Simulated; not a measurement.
# H_i (bond centre, by C) in SiC (F-43m): charge-transition levels and formation energies

Wanted: the transition levels of a hydrogen interstitial in SiC (F-43m), from a cell of 54 host atoms with 1 H put in.

Program: an electronic-structure code. Level of theory: place-levels on r2SCAN runs: charge-transition levels and formation energies with image-charge correction and potential alignment at the atomic sites; PAW set soft_1. Results are calculated unless marked as measured.

The experiments to compare with:

“Insight into the structural, elastic and electronic properties of a new orthorhombic 6O-SiC polytype” (2020, pmc:7200658) quotes from earlier work for SiC, cubic 3C zincblende (literature value): band gap (indirect gap) 2.4 eV [literature value; measurement temperature and method not stated].

### Step 1. Set-up

The cell holds 55 atoms: 27 Si, 27 C and 1 H. Cell: a = 9.242 Å, b = 9.242 Å, c = 9.242 Å, α = 60.0°, β = 60.0°, γ = 60.0°. It derives from SiC (space group F-43m). Nearest the centre at fractional (0.375, 0.375, 0.542): H55 at 0.00 Å, Si29 at 0.94 Å, C28 at 0.94 Å, C30 at 2.37 Å, C24 at 2.37 Å, C12 at 2.37 Å, Si33 at 2.37 Å, Si45 at 2.37 Å.

The host's dielectric constants go in as inputs: 7.06 for the electrons alone, 10.43 with the ions, computed on the host (DFPT, PBEsol, on the r2SCAN cell), and a cell off the functional's own equilibrium shifts the ionic part.

The cell's shortest repeat is 9.2 Å.

### Step 2. What was run first

A transition level is the Fermi level at which two charge states cost the same, so each charge needs its own total energy, at its own relaxed structure.

Random displacements of about 0.05 Å break the site symmetry at the start, so that the relaxation can reach a distorted minimum if there is one. Forces are taken on a 2×2×2 shifted mesh. The cell holds 1 electron more than the neutral one, with a uniform background that keeps it neutral on the whole.

The sampling was tested on the host first: at the k-points planned (1x1x1 shifted 0.25 0.25 0.25) its energy lies 0.119 eV an atom from the dense-mesh value, so the final energies take a denser sampling.

One state's input; the others differ in charge, spin, start and seed, and in occupations where the table says so.

Contents of qm1.relax/input.yaml:

```yaml
crystal:
  lattice:
    - [0.0, 6.53488873, 6.53488873]
    - [6.53488873, 0.0, 6.53488873]
    - [6.53488873, 6.53488873, 0.0]
  atoms:
    - { symbol: Si, position: [0.0, 0.0, 0.0] }
    - { symbol: C, position: [0.08333333, 0.08333333, 0.08333333] }
[... 8 atom lines left out ...]
    - { symbol: Si, position: [0.0, 0.33333333, 0.66666667] }
    - { symbol: C, position: [0.08333333, 0.41666667, 0.75] }
[... 3 atom lines left out ...]
    - { symbol: C, position: [0.08333333, 0.75, 0.41666667] }
    - { symbol: Si, position: [0.0, 0.66666667, 0.66666667] }
[... 4 atom lines left out ...]
    - { symbol: C, position: [0.41666667, 0.08333333, 0.41666667] }
    - { symbol: Si, position: [0.33333333, 0.0, 0.66666667] }
    - { symbol: C, position: [0.41666667, 0.08333333, 0.75] }
[... 2 atom lines left out ...]
    - { symbol: Si, position: [0.33333333, 0.33333333, 0.33333333] }
    - { symbol: C, position: [0.41666667, 0.41666667, 0.41666667] }
    - { symbol: Si, position: [0.33333333, 0.33333333, 0.66666667] }
    - { symbol: C, position: [0.41666667, 0.41666667, 0.75] }
[... 2 atom lines left out ...]
    - { symbol: Si, position: [0.33333333, 0.66666667, 0.33333333] }
    - { symbol: C, position: [0.41666667, 0.75, 0.41666667] }
    - { symbol: Si, position: [0.33333333, 0.66666667, 0.66666667] }
[... 4 atom lines left out ...]
    - { symbol: C, position: [0.75, 0.08333333, 0.41666667] }
    - { symbol: Si, position: [0.66666667, 0.0, 0.66666667] }
[... 3 atom lines left out ...]
    - { symbol: Si, position: [0.66666667, 0.33333333, 0.33333333] }
    - { symbol: C, position: [0.75, 0.41666667, 0.41666667] }
    - { symbol: Si, position: [0.66666667, 0.33333333, 0.66666667] }
[... 7 atom lines left out ...]
    - { symbol: H, position: [0.375, 0.375, 0.541667] }
  host:
    repeats: [3, 3, 3]
    atoms:
      - { symbol: Si, position: [0.0, 0.0, 0.0] }
      - { symbol: C, position: [0.25, 0.25, 0.25] }
total_charge: -1
basis:
  ecutwfc: 500
  xc_grid: 2
hamiltonian:
  xc: r2scan
  pseudopotentials: { kind: paw, paw: { folder: soft_1 } }
kpoints:
  mp_grid: { grid: [2, 2, 2], shift: [0.5, 0.5, 0.5] }
scf:
  occupations: { method: fixed }
  max_iter: 60
output:
  forces: true
  charged_corrections:
    epsilon: 7.06
    static_epsilon: 10.43
    defect_position: [0.375, 0.375, 0.541667]
relax:
  f_tol: 0.02
  max_steps: 80
  random_displacement: { amplitude: 0.05, seed: 2476 }
checkpoint:
  write: "../qm1.relax.run"
  compress: false
  write_wavefunctions: true
  write_every: 100000
```

Run with:

```console
> dft run input.yaml --threads 4 --pin off --max-ram 7536MiB --backend cpu --events-out ev --progress --plain --runs-dir out
```

The run of this state that the levels use, under r2SCAN:

Contents of qm1.point/input.yaml:

```yaml
crystal:
  checkpoint: "../qm1.relax.run"
  host: checkpoint
total_charge: -1
basis:
  ecutwfc: 500
  xc_grid: 2
hamiltonian:
  xc: r2scan
  pseudopotentials: { kind: paw, paw: { folder: soft_1 } }
kpoints:
  mp_grid: { grid: [2, 2, 2], shift: [0.5, 0.5, 0.5] }
scf:
  occupations: { method: fixed }
  max_iter: 60
output:
  forces: true
  eigenvalues: true
  charged_corrections:
    epsilon: 7.06
    static_epsilon: 10.43
    defect_position: [0.375, 0.375, 0.541667]
  eigenstates: { localisation: true }
  populations: true
  band_densities: [{ bands: [v1, v1] }, { bands: [c1, c1] }]
  write_density: true
  write_potential: true
  volumetric_format: npy
checkpoint:
  read: "../qm1.relax.run"
  write: "../qm1.point.run"
  compress: false
  write_wavefunctions: false
  write_every: 100000
```

Relaxations under r2SCAN at a 2×2×2 shifted mesh; times on 4 threads of Arm Neoverse V2, shared host:

| charge | moment (μB) | occupations | outcome | steps | largest displacement against the far atoms (Å) | time |
| --- | --- | --- | --- | --- | --- | --- |
| −1 | 0 | fixed | converged | 9 | 0.70 | 2.8 min |
| 0 | 1 | fixed | converged | 9 | 0.61 | 7.6 min |
| +1 | 0 | fixed | converged | 11 | 1.17 | 3.3 min |

Single points under r2SCAN at a 2×2×2 shifted mesh; times on 4 threads of Arm Neoverse V2, shared host:

| charge | moment (μB) | occupations | outcome | time |
| --- | --- | --- | --- | --- |
| −1 | 0 | fixed | converged | 23 s |
| 0 | 1 | fixed | converged | 45 s |
| +1 | 0 | fixed | converged | 22 s |

Distances (Å) from H55 to the nearest atoms after relaxation with r2SCAN:

| charge | moment (μB) | 1. | 2. | 3. | 4. | 5. | 6. |
| --- | --- | --- | --- | --- | --- | --- | --- |
| −1 | 0 | C 1.08 | Si 1.75 | Si 2.35 | Si 2.36 | Si 2.36 | C 2.50 |
| 0 | 1 | C 1.08 | Si 1.68 | Si 2.30 | Si 2.30 | C 2.40 | Si 2.46 |
| +1 | 0 | C 1.11 | Si 1.84 | Si 1.91 | C 2.14 | Si 2.16 | C 2.21 |

### Step 3. place-levels, r2SCAN

A charged cell interacts with its images and the background, and its potential has another zero than the host's. place-levels removes the first by a point-charge model, screened by the static dielectric constant since the ions have relaxed around the charge, and the second by comparing potentials at atoms far from the defect.

The host is a run of the defect-free crystal in the same cutoffs, grids and k-points, so that basis and sampling errors cancel in part in the differences. The host is run in a cell of 2 atoms on a matching mesh. Its band edges are searched through the zone by a band path, so the gap is smaller than, or equal to, that on the mesh. Chemical potentials are energies per atom of H (H2 molecule), run with the same functional and cutoff.

Contents of levels.point.yaml:

```yaml
host:
  run: host.point.run
states: [qm1.point.run, q0_M1.point.run, qp1.point.run]
geometry_from:
  qm1.point.run: qm1.relax.run
  q0_M1.point.run: q0_M1.relax.run
  qp1.point.run: qp1.relax.run
  host.point.run: host.relax.run
chemical_potentials:
  H:
    energy: -15.945394
    dataset: "<sha256 of the dataset>"
epsilon: 7.06
static_epsilon: 10.43
vertical:
  - { from: qm1.point.run, to: qm1.point_neutral.run }
  - { from: qp1.point.run, to: qp1.point_neutral.run }
```

Run with:

```console
> dft place-levels levels.point.yaml -- --threads 4 --pin off --max-ram 7536MiB
```

Numbers of over 12 decimals in the logs are rounded to 6 here.

The log of the run:

```text
[... repeated set-up lines and file paths are left out, and long positions are rounded to six places ...]
(+1/0) 1.870 eV above the valence edge, in the conduction band
(0/-1) 1.996 eV above the valence edge (+2.103 eV without the band-filling correction), in the conduction band
formation energy of charge +1: +1.088 eV with the Fermi level at the valence edge
formation energy of charge 0: +2.958 eV with the Fermi level at the valence edge
formation energy of charge -1: +4.954 eV with the Fermi level at the valence edge
vertical -1 to 0: no energy, since no alignment is typed
  the change from vertical[0].from (qm1.point.run) to vertical[0].to (qm1.point_neutral.run): by its spins about the atoms it stands at 0.296 0.297 0.843, with an rms radius of about 2.9 Å (1.6 1.6 1.8 Å across the planes of the cell's vectors); [...]
vertical +1 to 0: no energy, since no alignment is typed
  the change from vertical[1].from (qp1.point.run) to vertical[1].to (qp1.point_neutral.run): by its potential at epsilon 7.06 it stands at 0.335 0.333 0.338, with an rms radius of about 5.1 Å (2.9 2.8 3.2 Å across the planes of the cell's vectors); [...]
  edges by r2scan, gap 1.710 eV; the host is sampled to repeats of 18.48 Å
  the defect's cells are sampled to repeats of 18.48 Å, like sampling
  charge +1: -24090.1527 eV with its correction of +0.277 eV, at epsilon 10.43, aligned at sites: +0.0344 eV, mean over 16 atomic sites at or beyond 4.62 Å from the defect at [0.3750, 0.3750, 0.5417], with -0.000000 for the charge's moments and without [...]
  charge 0: +0.000 eV for its dipole among its images, +0.000 omitted
  charge -1: -24067.4248 eV with its correction of +0.140 eV, at epsilon 10.43, aligned at sites: +0.1018 eV, mean over 16 atomic sites at or beyond 4.62 Å from the defect at [0.3750, 0.3750, 0.5417], with +0.018996 for the charge's moments and without [...]
  of states[2] (qp1.point.run): it parts from the run at its places by a charge that spreads by about 3.2 Å along one vector (1.3 Å or more is wide), by its potential at epsilon 7.06, taken for that of held ions (one typed too small widens it), where the cell [...]
  of states[1] (q0_M1.point.run): stability_check_not_made
  of states[0] (qm1.point.run): it parts from the run at its places by a charge that spreads by about 1.8 Å along one vector (1.3 Å or more is wide), by the spins about the atoms, where the cell does not tell a trapped carrier from a band state. [...]
  of vertical[0].from (qm1.point.run): it parts from the run at its places by a charge that spreads by about 1.8 Å along one vector (1.3 Å or more is wide), by the spins about the atoms, where the cell does not tell a trapped carrier from a band state. [...]
  of vertical[0].to (qm1.point_neutral.run): stability_check_not_made
  of vertical[1].from (qp1.point.run): it parts from the run at its places by a charge that spreads by about 3.2 Å along one vector (1.3 Å or more is wide), by its potential at epsilon 7.06, taken for that of held ions (one typed too small widens it), where [...]
  of vertical[1].to (qp1.point_neutral.run): stability_check_not_made
```

Elapsed: 0.29 s, on 4 threads of Arm Neoverse V2, shared host.

Levels between the charges placed, in eV above the valence top:

|  | gap (eV) | (+1/0) | (0/−1) |
| --- | --- | --- | --- |
| r2SCAN | 1.71 | 1.87 | 2.00 |

Corrections by state:

| charge | moment (μB) | image terms and alignment (eV) | band filling (eV) | ε used | over the lowest of its charge, as the program ranks them, band filling apart (eV) |
| --- | --- | --- | --- | --- | --- |
| +1 | 0.0 | 0.277 | - | 10.43 | 0.000 |
| 0 | 1.0 | 0.000 | - | - | 0.000 |
| −1 | 0.0 | 0.140 | -0.106 | 10.43 | 0.000 |

The charged structures listed were also run neutral, and place-levels reads from each pair, by the potential or the spins, how wide the charge is by which they differ; that can be the carrier of either run.

| charge | rms radius (Å) | spread where it is widest against the cell (Å) | wide from (Å) | reading |
| --- | --- | --- | --- | --- |
| +1 | 5.1 | 3.17 | 1.31 | wide |
| −1 | 2.9 | 1.81 | 1.31 | wide |

The neutral runs of these pairs need not share the spin of the lowest neutral state, and very wide values only mean spread over the cell.

From the program's caveats on the states, each cut to its opening words:

- charge +1: it parts from the run at its places by a charge that spreads by about 3.2 Å along one vector (1.3 Å or more is wide), by its potential at epsilon 7.06, taken [...]
- charge 0 (1 μB): flagged: stability check not made
- charge −1: it parts from the run at its places by a charge that spreads by about 1.8 Å along one vector (1.3 Å or more is wide), by the spins about the atoms, where the [...]
- charge −1: a band-filling correction moves a carrier to the host's band edge, which changes its energy by -0.106 eV
- charge −1: its alignment with the host at atomic sites is doubtful: the mean over the far sites moves by +0.0505 eV from their farther parts to their nearer, more than [...]

The host's formation energy from the elements is -0.356 eV per atom; it sets how far the chemical potentials can move.

Formation energies (eV), C-rich (Δμ(C) = 0.00 eV, Δμ(Si) = -0.71 eV, Δμ(H) = 0.00 eV):

| charge | Fermi level at the valence top | at the conduction bottom |
| --- | --- | --- |
| +1 | 1.09 | 2.80 |
| 0 | 2.96 | 2.96 |
| −1 | 4.95 | 3.24 |

Formation energies (eV), Si-rich (Δμ(Si) = 0.00 eV, Δμ(C) = -0.71 eV, Δμ(H) = 0.00 eV):

| charge | Fermi level at the valence top | at the conduction bottom |
| --- | --- | --- |
| +1 | 1.09 | 2.80 |
| 0 | 2.96 | 2.96 |
| −1 | 4.95 | 3.24 |

### Step 4. A changed set-up

In this try the input is made faulty on purpose, to show what that does.

A choice is tested by changing it alone.

levels.try0.yaml is levels.point.yaml with these lines changed:

```diff
-epsilon: 7.06
-static_epsilon: 10.43
+epsilon: 1.0001
+static_epsilon: 1.0001
```

Run with:

```console
> dft place-levels levels.try0.yaml -- --threads 4 --pin off --max-ram 7536MiB
```

The log of the run:

```text
(+1/0) 0.392 eV above the valence edge, 1.318 eV under the conduction edge
[...]
formation energy of charge +1: +2.566 eV with the Fermi level at the valence edge
formation energy of charge 0: +2.958 eV with the Fermi level at the valence edge
formation energy of charge -1: +4.954 eV with the Fermi level at the valence edge
vertical -1 to 0: no energy, since no alignment is typed
vertical +1 to 0: no energy, since no alignment is typed
  edges by r2scan, gap 1.710 eV; the host is sampled to repeats of 18.48 Å
[... the lines on each state left out ...]
```

Run time: 0.27 s. Hardware: 4 threads of Arm Neoverse V2, shared host.

The change: no screening of the image charge.

Levels in eV above the valence top; the changed ones are not the defect's:

|  | gap (eV) | (+1/0) | (0/−1) |
| --- | --- | --- | --- |
| changed | 1.71 | 0.39 | 2.00 |
| as set up | 1.71 | 1.87 | 2.00 |

The largest shift is 1.48 eV, band-filling terms included.

### Step 5. Outcome

```yaml
gap_of_the_host: 1.71 eV (r2SCAN)
level_plus_1_over_0: 1.87 eV above the valence top, past the conduction bottom
level_0_minus_1: 2.00 eV above the valence top, past the conduction bottom (2.10 eV above the valence top without the band-filling term)
lowest_of_the_charges_placed_just_above_the_valence_top_0p02_ev: +1
lowest_of_the_charges_placed_just_below_the_conduction_bottom_0p02_ev: +1
lowest_formation_energy_at_mid_gap_of_the_charges_run_c_rich: 1.94 eV
lowest_formation_energy_at_mid_gap_of_the_charges_run_si_rich: 1.94 eV
```

In words: Of the charges placed (−1, 0 and +1), +1 is the lowest from 0.02 eV above the valence top to 0.02 eV below the conduction bottom, a gap of 1.71 eV. Charges above +1 were not placed, so these runs say nothing of levels that involve them. States placed: +1 at 0 μB; 0 at 1 μB; −1 at 0 μB. Other spin states or structures, where not listed, weren't placed. The program finds carriers beyond a band edge of the host and adds a band-filling term at charge −1 (-0.11 eV); steps to such a charge show no bound level, and a defect level inside a band would be read the same way. At charge +1 the atom put in ends up to 1.2 Å from its starting place, so the name tells the start alone and the levels can join different sites. H is taken at its element; compounds, which aren't counted here, bound the chemical potentials and would shift these formation energies. The program doubts the alignment of potentials for at least one state, a sign that the cell is small. Keep in mind: r2SCAN makes the gap too small and tends to spread out bound carriers.

Computed beside measured:

```
                             quantity  measured           r2SCAN
band gap (least gap of the host) (eV)       2.4  1.71 (-0.69 eV)
```

Measured values from pmc:7200658 (2020).

How well it matches: The band gap is off by -0.69 eV: a clear miss. Local and semilocal functionals usually give gaps below the measured ones. Zero-point and thermal motion shift the measured gap.

[Logs are printed without paths, hosts, clocks, repeated set-up lines and the standing remarks that a program may print on its own settings, such as how far it seeks lower states.]

[Hosts, paths, dates, database ids (printed as entryN), source tags and the programs' standing remarks are cut or masked in the printed files.]

[Where a table of states has a column of steps, it counts the stored structures, which are thinned; the runs took as many ionic steps or more.]

[A defect's name tells the site on which it was built; relaxed atoms can leave that site.]

[For some hosts the program warned that the k-mesh of the response run may be too coarse for force constants and the static dielectric constant; such warnings are not shown here.]
